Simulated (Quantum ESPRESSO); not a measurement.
## Mn3InC: which magnetic order is lowest

Aim: find out which collinear order of Mn3InC costs least.

Calculated with Quantum ESPRESSO 7.5; PBE; plane waves with GBRV 1.5 PBE potentials, no spin-orbit coupling.

## Step 1: The starting structure

It takes space group Pm-3m (No. 221, cubic). The conventional cell has a = 3.949 Å, b = 3.949 Å, c = 3.949 Å, α = 90.00°, β = 90.00°, γ = 90.00°. Nearest to Mn lie 2 C at 1.97 Å and 8 Mn at 2.79 Å and 4 In at 2.79 Å. Nearest to In lie 12 Mn at 2.79 Å. Nearest to C lie 6 Mn at 1.97 Å. Farther neighbours are not listed.

The cell comes from Materials Project 2023-11-01, a database of computed structures, and need not be the stable phase.

## Step 2: Start 1: ferro +++

The signs are those of the starting moments on the seeded atoms, the atoms that are given a moment.

pw.in reads:

```
&CONTROL
  calculation = 'scf'
  prefix = 'pwscf'
  outdir = './tmp'
  pseudo_dir = './pseudo'
  disk_io = 'nowf'
/
&SYSTEM
  ibrav = 0
  celldm(1) = 8
  nat = 5
  ntyp = 3
  ecutwfc = 40
  ecutrho = 280
  nbnd = 46
  occupations = 'smearing'
  smearing = 'fd'
  degauss = 0.00367493
  nspin = 2
  starting_magnetization(1) = 0.2333
  starting_magnetization(2) = 0
  starting_magnetization(3) = 0
/
&ELECTRONS
  conv_thr = 1d-08
  electron_maxstep = 150
  mixing_beta = 0.3
/
ATOMIC_SPECIES
Mn     54.9380 mn_pbe_v1.5.uspp.F.UPF
In    114.8180 in_pbe_v1.4.uspp.F.UPF
C      12.0110 c_pbe_v1.2.uspp.F.UPF
CELL_PARAMETERS alat
   0.9327369259869    0.0000000000000    0.0000000000000
   0.0000000000000    0.9327369259869    0.0000000000000
   0.0000000000000    0.0000000000000    0.9327369259869
ATOMIC_POSITIONS crystal
Mn      0.5000000000    0.0000000000    0.0000000000
Mn      0.0000000000    0.0000000000    0.5000000000
Mn      0.0000000000    0.5000000000    0.0000000000
In      0.5000000000    0.5000000000    0.5000000000
C       0.0000000000    0.0000000000    0.0000000000
K_POINTS automatic
8 8 8 0 0 0
```

On the command line:

```bash
> OMP_NUM_THREADS=1 mpirun -n 4 pw.x -nk 4 -in pw.in > pw.out
```

Log:

```text
Program PWSCF v.7.5 starts

     Message from routine setup:
     using ibrav=0 with symmetry is DISCOURAGED, use correct ibrav instead

     K-points division:     npool     =       4
     Subspace diagonalization in iterative solution of the eigenvalue problem:

     G-vector sticks info
     --------------------
     sticks:   dense  smooth     PW     G-vecs:    dense   smooth      PW
     Sum        1237     709    221                32795    14147    2517

     Using Slab Decomposition

     bravais-lattice index     =            0
     lattice parameter (alat)  =       8.0000  a.u.
     unit-cell volume          =     415.4775 (a.u.)^3
     number of atoms/cell      =            5
     number of atomic types    =            3
     number of electrons       =        62.00
     number of Kohn-Sham states=           46
     kinetic-energy cutoff     =      40.0000  Ry
     charge density cutoff     =     280.0000  Ry
     scf convergence threshold =      1.0E-08
     mixing beta               =       0.3000
     number of iterations used =            8  plain     mixing
     Exchange-correlation= SLA  PW   PBE  PBE
                           (   1   4   3   4   0   0   0)

     celldm(1)=   8.000000  celldm(2)=   0.000000  celldm(3)=   0.000000
     celldm(4)=   0.000000  celldm(5)=   0.000000  celldm(6)=   0.000000

     crystal axes: (cart. coord. in units of alat)
               a(1) = (   0.932737   0.000000   0.000000 )
               a(2) = (   0.000000   0.932737   0.000000 )
               a(3) = (   0.000000   0.000000   0.932737 )

     reciprocal axes: (cart. coord. in units 2 pi/alat)
               b(1) = (  1.072114  0.000000  0.000000 )
               b(2) = (  0.000000  1.072114  0.000000 )
               b(3) = (  0.000000  0.000000  1.072114 )

     PseudoPot. # 1 for Mn read from file:
     mn_pbe_v1.5.uspp.F.UPF
     Pseudo is Ultrasoft + core correction, Zval = 15.0
     Generated by new atomic code, or converted to UPF format
     Using radial grid of  859 points,  6 beta functions with:
                l(1) =   0
                l(2) =   0
                l(3) =   1
                l(4) =   1
                l(5) =   2
                l(6) =   2
     Q(r) pseudized with  8 coefficients,  rinner =    0.950   0.950   0.950
                                                       0.950   0.950

     PseudoPot. # 2 for In read from file:
     in_pbe_v1.4.uspp.F.UPF
     Pseudo is Ultrasoft + core correction, Zval = 13.0
     Generated by new atomic code, or converted to UPF format
     Using radial grid of  889 points,  6 beta functions with:
                l(1) =   0
                l(2) =   0
                l(3) =   1
                l(4) =   1
                l(5) =   2
                l(6) =   2
     Q(r) pseudized with  6 coefficients,  rinner =    1.400   1.400   1.400
                                                       1.400   1.400

     PseudoPot. # 3 for C  read from file:
     c_pbe_v1.2.uspp.F.UPF
     Pseudo is Ultrasoft + core correction, Zval =  4.0
     Generated by new atomic code, or converted to UPF format
     Using radial grid of  721 points,  4 beta functions with:
                l(1) =   0
                l(2) =   0
                l(3) =   1
                l(4) =   1
     Q(r) pseudized with  8 coefficients,  rinner =    1.100   1.100   1.100

     atomic species   valence    mass     pseudopotential
     Mn               15.00    54.93800     Mn( 1.00)
     In               13.00   114.81800     In( 1.00)
     C                 4.00    12.01100     C ( 1.00)

     Starting magnetic structure
     atomic species   magnetization
     Mn              0.233
     In              0.000
     C               0.000

     48 Sym. Ops., with inversion, found

   Cartesian axes

     site n.     atom                  positions (alat units)
         1        Mn     tau(   1) = (   0.4663685   0.0000000   0.0000000  )
         2        Mn     tau(   2) = (   0.0000000   0.0000000   0.4663685  )
         3        Mn     tau(   3) = (   0.0000000   0.4663685   0.0000000  )
         4        In     tau(   4) = (   0.4663685   0.4663685   0.4663685  )
         5        C      tau(   5) = (   0.0000000   0.0000000   0.0000000  )

     number of k points=    35  Fermi-Dirac smearing, width (Ry)=  0.0037
                       cart. coord. in units 2pi/alat
        k(    1) = (   0.0000000   0.0000000   0.0000000), wk =   0.0019531
        k(    2) = (   0.0000000   0.0000000   0.1340142), wk =   0.0117188
        k(    3) = (   0.0000000   0.0000000   0.2680284), wk =   0.0117188
        k(    4) = (   0.0000000   0.0000000   0.4020426), wk =   0.0117188
        k(    5) = (   0.0000000   0.0000000  -0.5360568), wk =   0.0058594
        [... 30 further k-points ...]

     Dense  grid:    32795 G-vectors     FFT dimensions: (  40,  40,  40)

     Smooth grid:    14147 G-vectors     FFT dimensions: (  32,  32,  32)

     Check: negative core charge=   -0.000048
     Generating pointlists ...
     new r_m :   0.1924 (alat units)  1.5390 (a.u.) for type    1
     new r_m :   0.2721 (alat units)  2.1765 (a.u.) for type    2
     new r_m :   0.1924 (alat units)  1.5390 (a.u.) for type    3

     Initial potential from superposition of free atoms

     starting charge      58.9997, renormalised to      62.0000
     Starting wfcs are   52 randomized atomic wfcs

     Self-consistent Calculation

     iteration #  1     ecut=    40.00 Ry     beta= 0.30
     Davidson diagonalization with overlap
     ethr =  1.00E-02,  avg # of iterations =  3.6

     total energy              =    -775.76736395 Ry
     estimated scf accuracy    <      12.27208140 Ry

     total magnetization       =     4.02 Bohr mag/cell
     absolute magnetization    =     4.47 Bohr mag/cell

     iteration #  2     ecut=    40.00 Ry     beta= 0.30
     Davidson diagonalization with overlap
     ethr =  1.00E-02,  avg # of iterations =  2.8

     total energy              =    -778.21903423 Ry
     estimated scf accuracy    <       2.22172241 Ry

     total magnetization       =     7.23 Bohr mag/cell
     absolute magnetization    =     7.88 Bohr mag/cell

     iteration #  3     ecut=    40.00 Ry     beta= 0.30
     Davidson diagonalization with overlap
     ethr =  3.58E-03,  avg # of iterations =  1.7

     total energy              =    -778.56124154 Ry
     estimated scf accuracy    <       0.08020049 Ry

     total magnetization       =     7.10 Bohr mag/cell
     absolute magnetization    =     7.74 Bohr mag/cell

     [... further iterations left out ...]

     iteration # 13     ecut=    40.00 Ry     beta= 0.30
     Davidson diagonalization with overlap
     ethr =  2.36E-09,  avg # of iterations =  2.4

     total energy              =    -778.58425077 Ry
     estimated scf accuracy    <       0.00000050 Ry

     total magnetization       =     6.06 Bohr mag/cell
     absolute magnetization    =     6.85 Bohr mag/cell

     iteration # 14     ecut=    40.00 Ry     beta= 0.30
     Davidson diagonalization with overlap
     ethr =  8.03E-10,  avg # of iterations =  2.0

     total energy              =    -778.58425076 Ry
     estimated scf accuracy    <       0.00000029 Ry

     total magnetization       =     6.06 Bohr mag/cell
     absolute magnetization    =     6.85 Bohr mag/cell

     iteration # 15     ecut=    40.00 Ry     beta= 0.30
     Davidson diagonalization with overlap
     ethr =  4.62E-10,  avg # of iterations =  2.1

     total energy              =    -778.58425098 Ry
     estimated scf accuracy    <       0.00000006 Ry

     total magnetization       =     6.06 Bohr mag/cell
     absolute magnetization    =     6.86 Bohr mag/cell

     iteration # 16     ecut=    40.00 Ry     beta= 0.30
     Davidson diagonalization with overlap
     ethr =  9.88E-11,  avg # of iterations =  2.0

     Magnetic moment per site  (integrated on atomic sphere of radius R)
     atom   1 (R=0.192)  charge= 12.1026  magn=  1.8747
     atom   2 (R=0.192)  charge= 12.1026  magn=  1.8747
     atom   3 (R=0.192)  charge= 12.1026  magn=  1.8747
     atom   4 (R=0.272)  charge= 11.0531  magn= -0.0875
     atom   5 (R=0.192)  charge=  3.0936  magn= -0.1798

     End of self-consistent calculation

     [... lines left out ...]
     the Fermi energy is    16.4739 ev

!    total energy              =    -778.58425101 Ry
     estimated scf accuracy    <          2.0E-09 Ry
     smearing contrib. (-TS)   =      -0.00329326 Ry
     internal energy E=F+TS    =    -778.58095774 Ry

     The total energy is F=E-TS. E is the sum of the following terms:
     one-electron contribution =    -315.53283042 Ry
     hartree contribution      =     197.82579873 Ry
     xc contribution           =    -121.33714050 Ry
     ewald contribution        =    -539.53678556 Ry

     total magnetization       =     6.06 Bohr mag/cell
     absolute magnetization    =     6.86 Bohr mag/cell

     convergence has been achieved in  16 iterations

=------------------------------------------------------------------------------=
   JOB DONE.
=------------------------------------------------------------------------------=
```

Wall time 23 s (4 MPI ranks of Intel Xeon 6975P-C (Granite Rapids), shared host); peak memory 0.49 GiB; 91 s of CPU time.

Spin moment in the atom's sphere by atom:

```csv
atom,spin moment in the atom's sphere (μB)
Mn1,1.87
Mn2,1.87
Mn3,1.87
In4,-0.09
C5,-0.18
```

Read from the output:

- smearing term TS: 0.04481 eV
- magnetization: 6.064 μB
- absolute magnetization: 6.855 μB
- final state: ferromagnetic

Spin density in the ac plane at fractional y = 0.000, with atoms of Mn and C within 0.2 Å of it.

Ten even steps from '_' (-0.1 e/Å³) to '@' (3.1 e/Å³), each cell a mean:
```
__________::++%%==..________
__________..::--::__________
______________..____________
____________________________
....______________________..
**==..__________________::==
@@##::________________..--%%
##==..__________________::++
--..____________________..::
____________________________
____________________________
____________..::..__________
__________..==##==..________
__________--##@@**..________
```
Columns run along a (3.9 Å), rows up along c (3.9 Å). Atoms in or near the plane, at fractional coordinates: Mn at (0.50, 0.00), Mn at (0.00, 0.50), C at (0.00, 0.00).

Valence density in the ac plane at fractional y = 0.000, with atoms of Mn and C within 0.2 Å of it. It is the smooth field of the valence electrons, not physical close to the nuclei.

Ten even steps from '_' (0 e/Å³) to '@' (17 e/Å³), each cell a mean:
```
__________--%%@@##..________
__________..--==::__________
____________________________
____________________________
::..______________________..
%%**..__________________::##
**@@::__________________==@@
@@##..__________________--%%
==::____________________..--
____________________________
____________________________
____________..::..__________
__________::##@@**..________
__________==@@**%%::________
```
Columns run along a (3.9 Å), rows up along c (3.9 Å). Atoms in or near the plane, at fractional coordinates: Mn at (0.50, 0.00), Mn at (0.00, 0.50), C at (0.00, 0.00).

(Part 1 of 3 ends here.)

[Logs and program files are shortened in this print: banners, set-up blocks, solver, clock and traceback lines can be left out without a mark of their own.]

[Logs are printed without paths, hosts, clocks, repeated set-up lines and the standing remarks that a program may print on its own settings, such as how far it seeks lower states.]

[Hosts, paths, dates, database ids (printed as entryN), source tags and the programs' standing remarks are cut or masked in the printed files.]

[Where a cell is said to come from a database of computed structures, the database is the Materials Project.]
